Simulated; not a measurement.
# GaN (F-43m): H_i (antibonding, by N), q = +1, part 2 of 2

One charge state (+1) of a hydrogen interstitial in GaN (F-43m), run in a cell of 54 host atoms with 1 H put in.

Plane-wave PAW DFT, r2SCAN; relaxation and single points of a defect supercell at fixed charge in a uniform background.

So far: The starting structure; Relaxing the atoms, r2SCAN.

### Step 3. Levels and charges at this geometry

Level of this step: plane-wave PAW DFT, r2SCAN; single point of a charged defect supercell on the structure relaxed with r2SCAN; PAW set soft_1.

This run also reports how far each state near the gap is spread.

The input, qp1.point/input.yaml:

```yaml
crystal:
  checkpoint: "../qp1.relax.run"
  host: checkpoint
total_charge: 1
basis:
  ecutwfc: 500
  xc_grid: 2
hamiltonian:
  xc: r2scan
  pseudopotentials: { kind: paw, paw: { folder: soft_1 } }
kpoints:
  mp_grid: { grid: [2, 2, 2], shift: [0.5, 0.5, 0.5] }
scf:
  occupations: { method: fixed }
  max_iter: 60
output:
  forces: true
  eigenvalues: true
  charged_corrections:
    epsilon: 6.0
    static_epsilon: 10.56
    defect_position: [0.460716, 0.460716, 0.284518]
  eigenstates: { localisation: true }
  populations: true
  band_densities: [{ bands: [v1, v1] }, { bands: [c1, c1] }]
  write_density: true
  write_potential: true
  volumetric_format: npy
  elf: true
checkpoint:
  read: "../qp1.relax.run"
  write: "../qp1.point.run"
  compress: false
  write_wavefunctions: false
  write_every: 100000
```

Started as:

```
$ dft run input.yaml --threads 4 --pin off --max-ram 7536MiB --backend cpu --events-out ev --progress --plain --runs-dir out
```

Numbers of over 12 decimals in the logs are rounded to 6 here.

The log of the run:

```text
[...]
crystal.checkpoint: the structure is that of <dir>, a `relax` run, at its step 7: its result, under r2scan at a charge of 1 e; 55 atoms read, 0 with a starting moment; crystal.structure_sha256 for this input is
[...]
Crystal: 55 atoms, lattice volume = 642.416 Å³
Basis set: ecut = 500 eV, 16361 PW (Γ), exchange–correlation on 144×144×144 points (8 copies of the dense FFT grid, shifted against one another)
Bands: 298, of which v1, the nominal top of the filled ones, is band 243 counted from 1 (242 counted from 0)
Symmetry: 1 space group operations
[...]
k-points: 4 of 8 (time reversal used)
[...]
SCF iter   1: F=—  HF=-112786.520034 eV  |F-HF|=—  |Δ(HF+E_count)|=         —  Δρ=1.31e-6  dr2=1.38e-8  dr2_τ=2.25e-10  ethr=8.98e-12  ⟨swp⟩=3.0  Hψ=2935  notcnv=0
[...]
SCF iter   2: F=-112786.520034 eV  HF=-112786.520034 eV  |F-HF|=2.12e-9  |Δ(HF+E_count)|=   3.55e-9  Δρ=9.00e-7  dr2=6.63e-9  dr2_τ=1.01e-10  ethr=2.84e-12  ⟨swp⟩=6.0  Hψ=5405  notcnv=0
SCF 1 converged in 2 iterations: F = -112786.520034 eV  dr2 = 6.63e-9
[...]
SCF converged after 2 iterations
Free energy (F): -112786.520034 eV
[...]
Internal energy: -112786.520034 eV  (E = F + TS)
E sigma→0 (E₀):  -112786.520034 eV
Fermi energy:    8.724509 eV
[...]
--- Forces (eV/Å), atoms counted from 1 ---
  atom   1  Ga     0.00121342     0.00062940    -0.00109551
  atom   2  N     -0.00140319     0.00006503    -0.00014467
  [... 23 atoms left out ...]
  atom  26  N     -0.00068068    -0.00018297    -0.00453130
  atom  27  Ga     0.00418680     0.00310734     0.01170331
  atom  28  N      0.00238504     0.00271947    -0.00652474
  [... 3 atoms left out ...]
  atom  32  N      0.00525481    -0.00210800     0.00239224
  atom  33  Ga    -0.01026607     0.00308959    -0.00263322
  [... 9 atoms left out ...]
  atom  43  Ga     0.00542601     0.00073712    -0.00155426
  atom  44  N     -0.00281698     0.00789440     0.00337186
  atom  45  Ga     0.00325998    -0.01218708    -0.00305340
  [... 3 atoms left out ...]
  atom  49  Ga     0.00069137     0.00065298    -0.00559786
  [... 5 atoms left out ...]
  atom  55  H     -0.01327094    -0.01520069     0.01185257
  max |Σ_I F_I| component: 5.35e-3 eV/Å
--- Charged-cell corrections in eV (Makov–Payne, q = +1.000 e, ε = 6.000 of the electrons, 10.560 with the ions) ---
[...]
E_corr1          = +0.401672  (monopole, q²α_M/2εL)
  F Makov-Payne    = n/a  (the rows are of the electrons' constant alone; dft place-levels tells what screens the charge)
[...]
--- Band table (eV) ---
[...]
[... further k-points left out ...]
--- Löwdin populations: 55 sites ---
  site symbol       q [e]
     0     Ga     12.1630
     1      N      5.7832
  [... 23 atoms left out ...]
    25      N      5.7899
    26     Ga     12.1549
    27      N      5.7869
  [... 3 atoms left out ...]
    31      N      5.7899
    32     Ga     12.1553
  [... 9 atoms left out ...]
    42     Ga     12.1725
    43      N      5.7899
    44     Ga     12.1552
  [... 3 atoms left out ...]
    48     Ga     12.1725
  [... 5 atoms left out ...]
    54      H      0.6883
  spilling = 0.001653 (of n_electrons = 486.000000)
--- Band densities, each state counted as filled ---
  window                                       electrons  max residual (eV)  cut levels
  bands: [v1, v1]                               2.000000             3.4e-9           0
  bands: [c1, c1]                               2.000000             1.1e-5           0
```

It took 35 s on 4 threads of Intel Xeon Platinum 8559C (Emerald Rapids), shared host; peak memory 4.4 GiB; 2.1 min of CPU time.

From eigenstates.tsv, first k-point; energies on the run's zero. The participation number counts the atoms that a state is spread over, of 55; bands count from 0.

| spin | band | energy (eV) | occupation | participation | largest share on | share |
| --- | --- | --- | --- | --- | --- | --- |
| both | 237 | 8.056 | 2.00 | 33.5 | N48 | 0.06 |
| both | 238 | 8.069 | 2.00 | 32.7 | N42 | 0.05 |
| both | 239 | 8.273 | 2.00 | 34.8 | N54 | 0.04 |
| both | 240 | 8.283 | 2.00 | 36.1 | N2 | 0.04 |
| both | 241 | 8.704 | 2.00 | 31.6 | N14 | 0.05 |
| both | 242 | 8.725 | 2.00 | 33.6 | N50 | 0.04 |
| both | 243 | 11.331 | 0.00 | 53.7 | Ga29 | 0.03 |
| both | 244 | 12.937 | 0.00 | 21.3 | Ga29 | 0.16 |
| both | 245 | 13.190 | 0.00 | 48.1 | Ga29 | 0.05 |
| both | 246 | 13.377 | 0.00 | 49.5 | Ga29 | 0.04 |
| both | 247 | 13.395 | 0.00 | 49.4 | Ga3 | 0.03 |

Under r2SCAN at the first k-point of a 2×2×2 shifted mesh, the highest filled state is spread over 34 of 55 atoms, and the lowest empty one, 2.61 eV above it, is spread over 54 of 55 atoms.

Valence electrons by atom (Löwdin), nearest atoms first, with the excess over far atoms of the same element, which can also hold differences between inequivalent host sites (the log counts sites from 0):

```
atom  distance from the centre (Å)  electrons  excess
 H55                          0.16      0.688       -
 N28                          0.87      5.787   0.003
Ga45                          2.04     12.155  -0.007
Ga33                          2.05     12.155  -0.007
Ga27                          2.05     12.155  -0.007
 N44                          2.45      5.790   0.006
 N32                          2.45      5.790   0.006
 N26                          2.45      5.790   0.006
```

Smooth density of the highest filled band in the ac plane at fractional y = 0.461, through the centre, with atoms of N and H within 0.45 Å of it.

Ten steps, logarithmic in the rise over the least value, from '_' (0.000 Å⁻³) to '@' (0.060 Å⁻³), each cell a mean:
```
..::======--....____..::----::....____::--==--::..____
____....::....____________....____..______......______
..____________......____________..::::..____________..
--::__________::----::__________::====--..________..::
++++--________--++****--________--++##**--________..==
##%%##--______::++%%@@**::..____::++%%@@##--..____..==
++%%%%**--..__..--**%%%%++--..____--**@@@@**--..____::
--++##**==::..__..--++**++==::..__..--**####++--..____
__::--==--::..______::------::..______::======::....__
____....::....__________......____..____....::..______
..______________________________..::....__________....
==::____________....____________::--==--..________::--
****--________..::----..________::++****--________::++
##@@##--..____..--++**==..______::==##@@##--..____::==
**%%@@**--..____::++####--..____..--**%%@@##--..____--
--**##**++::..__..::++++==::..____..--**####++::..__..
__::======::..______..::--::..______..::======::..____
____....::..____________..::..__________....::..______
::..__________..::....__________..::....__________..::
==--..______..::====--__________::====--..______..::==
##**--______..--++##**--________::++****--______..--++
%%@@%%--..____::++%%@@##--..____::++%%@@##--______::++
##@@@@##==::__..--**@@%%**--::____--**@@@@**--..__..--
==**####++--..__..--++**++==--..__..--++##**==::..__..
```
Columns run along a (9.7 Å), rows up along c (9.7 Å). Atoms in or near the plane, at fractional coordinates: N at (0.08, 0.08), N at (0.08, 0.42), N at (0.08, 0.75), N at (0.42, 0.08), N at (0.42, 0.39), N at (0.42, 0.75), N at (0.75, 0.08), N at (0.75, 0.42), N at (0.75, 0.75), H at (0.47, 0.26).

Smooth density of the lowest empty band in the ac plane at fractional y = 0.461, through the centre, with atoms of N and H within 0.45 Å of it.

Ten even steps from '0' (0.05 × 1e-2 Å⁻³) to '9' (3.42 × 1e-2 Å⁻³), each cell a mean:
```
000000011100000011000000011
100000011110000001000000011
000000000110000000000000001
000000000000000000000000000
111000000110000000221000000
255200000474100000364100000
158610000288300000156300000
014410121024300010012200010
000000133100000011000000011
000000133310000001000000001
000000012211000000000000000
000000000000000000000000000
120000000010000000120000000
254100000375100000254100000
146300000289510000156300000
013200000025410000013200000
000000011001310011000000011
000000001101331001000000001
000000000000121000000000000
000000000000010000000000000
110000000220000000221000000
254100000375100000375100000
157400000167300000157400000
013300010013200010002200010
```
Columns run along a (9.7 Å), rows up along c (9.7 Å). Atoms in or near the plane, at fractional coordinates: N at (0.08, 0.08), N at (0.08, 0.42), N at (0.08, 0.75), N at (0.42, 0.08), N at (0.42, 0.39), N at (0.42, 0.75), N at (0.75, 0.08), N at (0.75, 0.42), N at (0.75, 0.75), H at (0.47, 0.26).

ELF in the ac plane at fractional y = 0.461, through the centre, with atoms of N and H within 0.45 Å of it. It is the smooth field of the valence electrons, not physical close to the nuclei.

Values, 13 rows by 16 columns, each cell a mean:
```
0.24 0.44 0.48 0.27 0.17 0.20 0.38 0.48 0.33 0.17 0.18 0.29 0.46 0.43 0.20 0.17
0.36 0.19 0.06 0.06 0.22 0.37 0.25 0.08 0.05 0.15 0.38 0.34 0.13 0.05 0.08 0.29
0.76 0.67 0.32 0.07 0.37 0.74 0.71 0.45 0.09 0.22 0.68 0.75 0.59 0.19 0.09 0.53
0.75 0.67 0.71 0.28 0.26 0.69 0.68 0.74 0.43 0.17 0.57 0.72 0.72 0.61 0.17 0.39
0.40 0.65 0.67 0.40 0.18 0.32 0.62 0.68 0.48 0.18 0.22 0.49 0.65 0.57 0.23 0.18
0.23 0.15 0.15 0.12 0.11 0.14 0.14 0.16 0.11 0.13 0.24 0.20 0.13 0.11 0.11 0.22
0.72 0.54 0.17 0.04 0.29 0.62 0.57 0.26 0.04 0.20 0.63 0.69 0.43 0.09 0.10 0.53
0.75 0.67 0.63 0.18 0.32 0.77 0.68 0.71 0.32 0.18 0.64 0.71 0.70 0.50 0.13 0.50
0.57 0.73 0.72 0.35 0.17 0.44 0.67 0.74 0.54 0.17 0.31 0.65 0.74 0.67 0.24 0.22
0.18 0.24 0.27 0.17 0.16 0.17 0.36 0.86 0.65 0.15 0.18 0.19 0.26 0.25 0.15 0.18
0.56 0.35 0.08 0.05 0.31 0.57 0.43 0.23 0.20 0.14 0.51 0.53 0.25 0.04 0.09 0.42
0.76 0.69 0.49 0.11 0.36 0.75 0.70 0.61 0.19 0.19 0.68 0.73 0.68 0.33 0.11 0.54
0.71 0.72 0.75 0.34 0.21 0.59 0.74 0.76 0.50 0.17 0.44 0.73 0.75 0.67 0.21 0.30
```
Columns run along a (9.7 Å), rows up along c (9.7 Å). Atoms in or near the plane, at fractional coordinates: N at (0.08, 0.08), N at (0.08, 0.42), N at (0.08, 0.75), N at (0.42, 0.08), N at (0.42, 0.39), N at (0.42, 0.75), N at (0.75, 0.08), N at (0.75, 0.42), N at (0.75, 0.75), H at (0.47, 0.26).

From the caveats of place-levels on the r2SCAN run of this state at a 2×2×2 shifted mesh, each cut to its opening words:

- charge +1: it parts from the run at its places by a charge that spreads by about 3.3 Å along one vector (1.4 Å or more is wide), by its potential at epsilon 6, taken for [...]

### Step 4. Summary of results

```yaml
charge: +1
total_moment: none, the run has no spin polarisation
energy_gained_in_the_first_finished_relaxation_of_this_state_as_set_up: 2.30 eV, from the start as set up
largest_displacement_from_the_places_given_at_the_start: 0.18 Å
neighbours_of_h55: N 1.03, Ga 2.08, Ga 2.09, Ga 2.09, N 2.35, N 2.35, N 2.35 Å
highest_filled_state_at_the_first_k_point: spread over 34 of 55 atoms
lowest_empty_state_at_the_first_k_point: 2.61 eV above it, spread over 54 of 55 atoms
```

What this shows: At charge +1 the cell relaxes by 2.30 eV from its start (a figure that depends in part on that start) in its first finished relaxation; after the last one (r2SCAN) atoms stand up to 0.18 Å from the places given at the start; at the first k-point the highest filled state is spread over 34 of 55 atoms and the lowest empty one lies 2.61 eV above it. place-levels (r2SCAN) holds charge +1 at 0 μB, and puts (+1/0) at 2.43 eV (with band filling) (no change of the lowest state) above the valence top, with a gap of 1.87 eV. The energy fell by 2.296 eV from the randomly displaced start; against the sites as typed, N28 ends farthest off, by 0.18 Å, once the mean shift is taken out. Against a neutral run at the same places, place-levels reads the difference in charge as wide (3.28 Å where it is widest against the cell, wide from 1.37 Å); the carrier so read can be that of either run. Limits: r2SCAN makes the gap too small and tends to spread out bound carriers.

[Logs are printed without paths, hosts, clocks, repeated set-up lines and the standing remarks that a program may print on its own settings, such as how far it seeks lower states.]

[Hosts, paths, dates, database ids (printed as entryN), source tags and the programs' standing remarks are cut or masked in the printed files.]

[A defect's name tells the site on which it was built; relaxed atoms can leave that site.]

[For some hosts the program warned that the k-mesh of the response run may be too coarse for force constants and the static dielectric constant; such warnings are not shown here.]
